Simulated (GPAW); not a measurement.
# Dielectric function and optical constants of BaF2 (Frankdicksonite), part 2 of 2

Wanted: where BaF2 (Frankdicksonite) starts to absorb, how strongly, and its refractive index.

GPAW 26.7.0; DFT, PBE, plane-wave PAW (GPAW data sets), scalar-relativistic, RPA, optical limit.

So far. Step 2 (Ground state): There is a gap, 6.80 eV on this mesh (points off the mesh can give less), so no carriers' term is needed.

**4. Dielectric function, RPA**

Transitions between filled and empty bands, summed over the zone, give the optical response, so mesh, band count and broadening shape it.

The induced potential is part of this response.

This step: DFT, PBE, plane-wave PAW (GPAW data sets), scalar-relativistic, RPA, optical limit (GPAW 26.7.0).

Input file df.py:

```python
from gpaw.response.df import DielectricFunction

df = DielectricFunction('full.gpw', frequencies={'type': 'nonlinear', 'domega0': 0.03, 'omega2': 8},
                        ecut=50,
                        eta=0.12,
                        nbands=46,
                        txt='df.txt')
for direction in ['x', 'z']:
    df.get_dielectric_function(xc='RPA', direction=direction, filename=f'df_{direction}.csv')
```

Command:

```bash
OMP_NUM_THREADS=1 python df.py
```

The program printed:

```text
Using integrator: PointIntegrator
NonLinearFrequencyDescriptor(from 0.000 to 63.145 eV, 494 points)
Nonperiodic BCs:  [False False False]
Using integrator: PointIntegrator
NonLinearFrequencyDescriptor(from 0.000 to 63.145 eV, 494 points)
Nonperiodic BCs:  [False False False]

Calculating chi0 body with:
    Ground state adapter containing:
    Number of spins: 1
    Number of kpoints: 512
    Number of irreducible kpoints: 29
    Number of completely occupied states: 12
    Number of partially occupied states: 12

    Linear response parametrization:
    q_c: [0.0, 0.0, 0.0]
    Number of frequency points: 494
    Planewave cutoff: 50.0
    Number of bands: 46
    Number of planewaves: 59
    Broadening (eta): 0.12

Integrating chi0 body.

Symmetries of q_c:
    Direct symmetries (Uq -> q): 48
    Indirect symmetries (TUq -> q): 0
In total 48 allowed symmetries.

29 groups of equivalent kpoints. 94.3359375% reduction.

Integral kind: spectral function

Calculating chi0 optical extensions with:
    Ground state adapter containing:
    Number of spins: 1
    Number of kpoints: 512
    Number of irreducible kpoints: 29
    Number of completely occupied states: 12
    Number of partially occupied states: 12

    Linear response parametrization:
    Number of frequency points: 494
    Planewave cutoff: 50.0
    Number of bands: 46
    Number of planewaves: 59
    Broadening (eta): 0.12
Integrating chi0 head and wings.

Symmetries of q_c:
    Direct symmetries (Uq -> q): 48
    Indirect symmetries (TUq -> q): 0
In total 48 allowed symmetries.

29 groups of equivalent kpoints. 94.3359375% reduction.

Integral kind: spectral function wings
```

Wall time 19 s (1 thread of Arm Neoverse N1, shared host); peak memory 0.3 GiB.

Read-outs, printed or worked out from the files:

* electronic dielectric constant ε∞, mean over x, y and z (by symmetry where fewer were run): 2.251
* main peak of Im epsilon, first axis: 9.800 eV

Some rows of df_x.csv (energy; Re and Im without local fields; Re and Im with them):

```text
0.000000, 2.473692, 0.000000, 2.250705, 0.000000
0.429336, 2.475491, 0.001008, 2.252239, 0.000859
0.878195, 2.481260, 0.002084, 2.257159, 0.001778
1.347938, 2.491699, 0.003263, 2.266067, 0.002786
1.840057, 2.507756, 0.004591, 2.279781, 0.003924
2.356191, 2.530748, 0.006138, 2.299447, 0.005254
2.898142, 2.562558, 0.008009, 2.326706, 0.006871
3.467895, 2.605977, 0.010379, 2.364007, 0.008930
4.067647, 2.665369, 0.013556, 2.415205, 0.011709
4.699832, 2.748070, 0.018157, 2.486816, 0.015764
5.367152, 2.867868, 0.025637, 2.591186, 0.022416
6.072622, 3.056519, 0.040870, 2.757008, 0.036127
6.819608, 3.423774, 0.134622, 3.084432, 0.122873
7.611886, 3.845241, 0.501991, 3.447567, 0.457306
8.453705, 3.979488, 1.130056, 3.537953, 1.018933
9.349861, 4.801661, 2.975257, 4.365191, 2.804515
10.305790, 1.844012, 3.357151, 1.574143, 2.943929
11.327680, 1.285216, 1.675688, 1.036309, 1.515667
12.422601, 0.515727, 1.414225, 0.235936, 1.389864
13.598673, 1.627145, 0.351915, 1.109439, 0.318995
```

The Im ε, E ∥ x or z has structure finer than the step of the table below, so its rows give means over 0.5 eV, whole bins alone (the curve runs from 0 to 14.0 eV). Peaks (eV: height): 9.82: 3.99, 11.94: 2.49.

Values under the direct gap are tails of Lorentzian lines. Table of Im ε, E ∥ x or z by photon energy; means over each step:

```csv
photon energy (eV),"Im ε, E ∥ x or z"
0.5,0.00100
1.0,0.00204
1.5,0.00313
2.0,0.00432
2.5,0.00567
3.0,0.00722
3.5,0.00908
4.0,0.0114
4.5,0.0144
5.0,0.0184
5.5,0.0244
6.0,0.0345
6.5,0.0610
7.0,0.212
7.5,0.444
8.0,0.814
8.5,0.999
9.0,1.59
9.5,3.13
10.0,3.42
10.5,2.98
11.0,1.99
11.5,1.70
12.0,2.22
12.5,1.29
13.0,0.623
13.5,0.377
```

Table of Re ε, E ∥ x or z by photon energy:

```csv
photon energy (eV),"Re ε, E ∥ x or z"
0.0,2.25
0.5,2.25
1.0,2.26
1.5,2.27
2.0,2.29
2.5,2.31
3.0,2.33
3.5,2.37
4.0,2.41
4.5,2.46
5.0,2.53
5.5,2.62
6.0,2.74
6.5,2.91
7.0,3.20
7.5,3.32
8.0,3.39
8.5,3.53
9.0,3.80
9.5,3.65
10.0,1.79
10.5,1.40
11.0,0.656
11.5,1.33
12.0,0.516
12.5,0.224
13.0,0.476
13.5,0.973
```

The refractive index n and extinction k by photon energy:

```csv
photon energy (eV),n,k
0.0,1.50,0
0.5,1.50,3.3e-4
1.0,1.50,6.8e-4
1.5,1.51,0.00104
2.0,1.51,0.00143
2.5,1.52,0.00186
3.0,1.53,0.00236
3.5,1.54,0.00294
4.0,1.55,0.00366
4.5,1.57,0.00456
5.0,1.59,0.00577
5.5,1.62,0.00749
6.0,1.65,0.0103
6.5,1.71,0.0166
7.0,1.79,0.0460
7.5,1.83,0.0982
8.0,1.86,0.227
8.5,1.90,0.272
9.0,1.99,0.405
9.5,2.06,0.766
10.0,1.66,0.974
10.5,1.55,0.998
11.0,1.16,0.831
11.5,1.30,0.598
12.0,1.22,0.983
12.5,0.878,0.740
13.0,0.768,0.336
13.5,1.00,0.169
```

The Im ε, E ∥ x or z has structure finer than the step of the table below, so its rows give means over 0.25 eV, whole bins alone (the curve runs from 0 to 14.0 eV). Peaks (eV: height): without local fields 9.820: 4.42, 11.866: 2.71; with local fields 9.820: 3.99, 11.944: 2.49.

Values under the direct gap are tails of Lorentzian lines. The Im ε, E ∥ x or z by photon energy; means over each step:

```csv
photon energy (eV),without local fields,with local fields
0.25,5.9e-4,5.0e-4
0.50,0.00118,0.00100
0.75,0.00177,0.00151
1.00,0.00239,0.00204
1.25,0.00301,0.00257
1.50,0.00366,0.00313
1.75,0.00434,0.00371
2.00,0.00505,0.00432
2.25,0.00581,0.00497
2.50,0.00661,0.00566
2.75,0.00747,0.00641
3.00,0.00840,0.00721
3.25,0.00942,0.00809
3.50,0.0105,0.00907
3.75,0.0118,0.0101
4.00,0.0132,0.0114
4.25,0.0147,0.0127
4.50,0.0165,0.0143
4.75,0.0186,0.0162
5.00,0.0211,0.0184
5.25,0.0241,0.0210
5.50,0.0277,0.0243
5.75,0.0324,0.0285
6.00,0.0387,0.0342
6.25,0.0481,0.0427
6.50,0.0647,0.0579
6.75,0.111,0.101
7.00,0.197,0.180
7.25,0.444,0.410
7.50,0.428,0.392
7.75,0.694,0.628
8.00,0.920,0.840
8.25,0.999,0.902
8.50,1.12,1.00
8.75,1.42,1.21
9.00,1.79,1.59
9.25,2.30,2.14
9.50,3.38,3.16
9.75,4.22,3.80
10.00,3.69,3.34
10.25,3.41,3.01
10.50,3.43,3.05
10.75,2.87,2.63
11.00,2.14,1.95
11.25,1.76,1.60
11.50,1.81,1.60
11.75,2.51,2.22
12.00,2.46,2.34
12.25,1.68,1.67
12.50,1.31,1.29
12.75,0.974,0.946
13.00,0.596,0.567
13.25,0.520,0.493
13.50,0.382,0.350
13.75,0.424,0.389
```

Values under the direct gap are tails of Lorentzian lines. Table of loss function −Im 1/ε at q → 0, E ∥ x or z by energy loss; read off at these points:

energy loss (eV), loss function −Im 1/ε at q → 0, E ∥ x or z and a bar:
```
    0.250       0.00 
    0.500       0.00 
    0.750       0.00 
    1.000       0.00 
    1.250       0.00 
    1.500       0.00 
    1.750       0.00 
    2.000       0.00 
    2.250       0.00 
    2.500       0.00 
    2.750       0.00 
    3.000       0.00 
    3.250       0.00 
    3.500       0.00 
    3.750       0.00 
    4.000       0.00 
    4.250       0.00 
    4.500       0.00 
    4.750       0.00 
    5.000       0.00 
    5.250       0.00 
    5.500       0.00 
    5.750       0.00 
    6.000       0.00 
    6.250       0.01 
    6.500       0.01 
    6.750       0.01 
    7.000       0.02 
    7.250       0.04 #
    7.500       0.03 #
    7.750       0.05 #
    8.000       0.07 ##
    8.250       0.07 ##
    8.500       0.08 ##
    8.750       0.07 ##
    9.000       0.09 ##
    9.250       0.09 ##
    9.500       0.14 ###
    9.750       0.16 ####
   10.000       0.24 ######
   10.250       0.26 ######
   10.500       0.27 ######
   10.750       0.37 #########
   11.000       0.46 ###########
   11.177       0.49 ############
   11.250       0.48 ############
   11.500       0.37 #########
   11.750       0.32 ########
   12.000       0.40 ##########
   12.250       0.62 ###############
   12.500       0.75 ##################
   12.750       0.98 ########################
   12.916       1.24 ##############################
   13.000       1.05 #########################
   13.250       0.64 ################
   13.500       0.32 ########
   13.750       0.20 #####
```

At chosen wavelengths:

```csv
wavelength (nm),n,k,R (%),1/α
1550,1.50,0.001,4.0,229 µm
800,1.51,0.001,4.1,59 µm
633,1.51,0.001,4.1,36 µm
532,1.52,0.002,4.2,25 µm
405,1.53,0.002,4.4,13 µm
365,1.54,0.003,4.5,10 µm
193,1.70,0.015,6.7,1.0 µm
```

Below the direct gap, k and the depth come from the tails of the Lorentzian lines, not from transitions.

**5. What came out**

| Item | Value |
| --- | --- |
| electronic dielectric constant ε∞, mean over x, y and z (by symmetry where fewer were run) (RPA) | 2.25 |
| main peak of Im epsilon, first axis | 9.80 eV |

At this level (PBE, RPA) BaF2 has ε∞ = 2.25 and n = 1.50 at 1550 nm, and Im ε peaks at 9.8 eV. On the mesh the gap is 6.78 eV and the least direct gap 6.87 eV, so on this mesh the band edges lie at different points. Local fields change the static value along x from 2.47 to 2.25 (-9 %). Distinct maxima of Im ε, read by a parabola through the highest points, lie at 9.80 eV (4.0), 10.56 eV (3.2) and 11.91 eV (2.5). Excitons and phonon-assisted transitions are missing; PBE gaps are as a rule too small, which pulls the onset down and ε∞ up. Spin-orbit coupling is left out although heavy atoms are present. The sum runs over mesh points, so small or evenly spaced maxima can still be ripples of the mesh. In this version of GPAW the matrix elements of the optical limit are incomplete, which can lower ε − 1 by up to a tenth where first-row anions or d states rule, and shift it by more in d metals.

[Machine, clock and banner lines and Python warnings are left out of the logs.]

[Logs are printed without paths, hosts, clocks, repeated set-up lines and the standing remarks that a program may print on its own settings, such as how far it seeks lower states.]

[Hosts, paths, dates, database ids (printed as entryN), source tags and the programs' standing remarks are cut or masked in the printed files.]
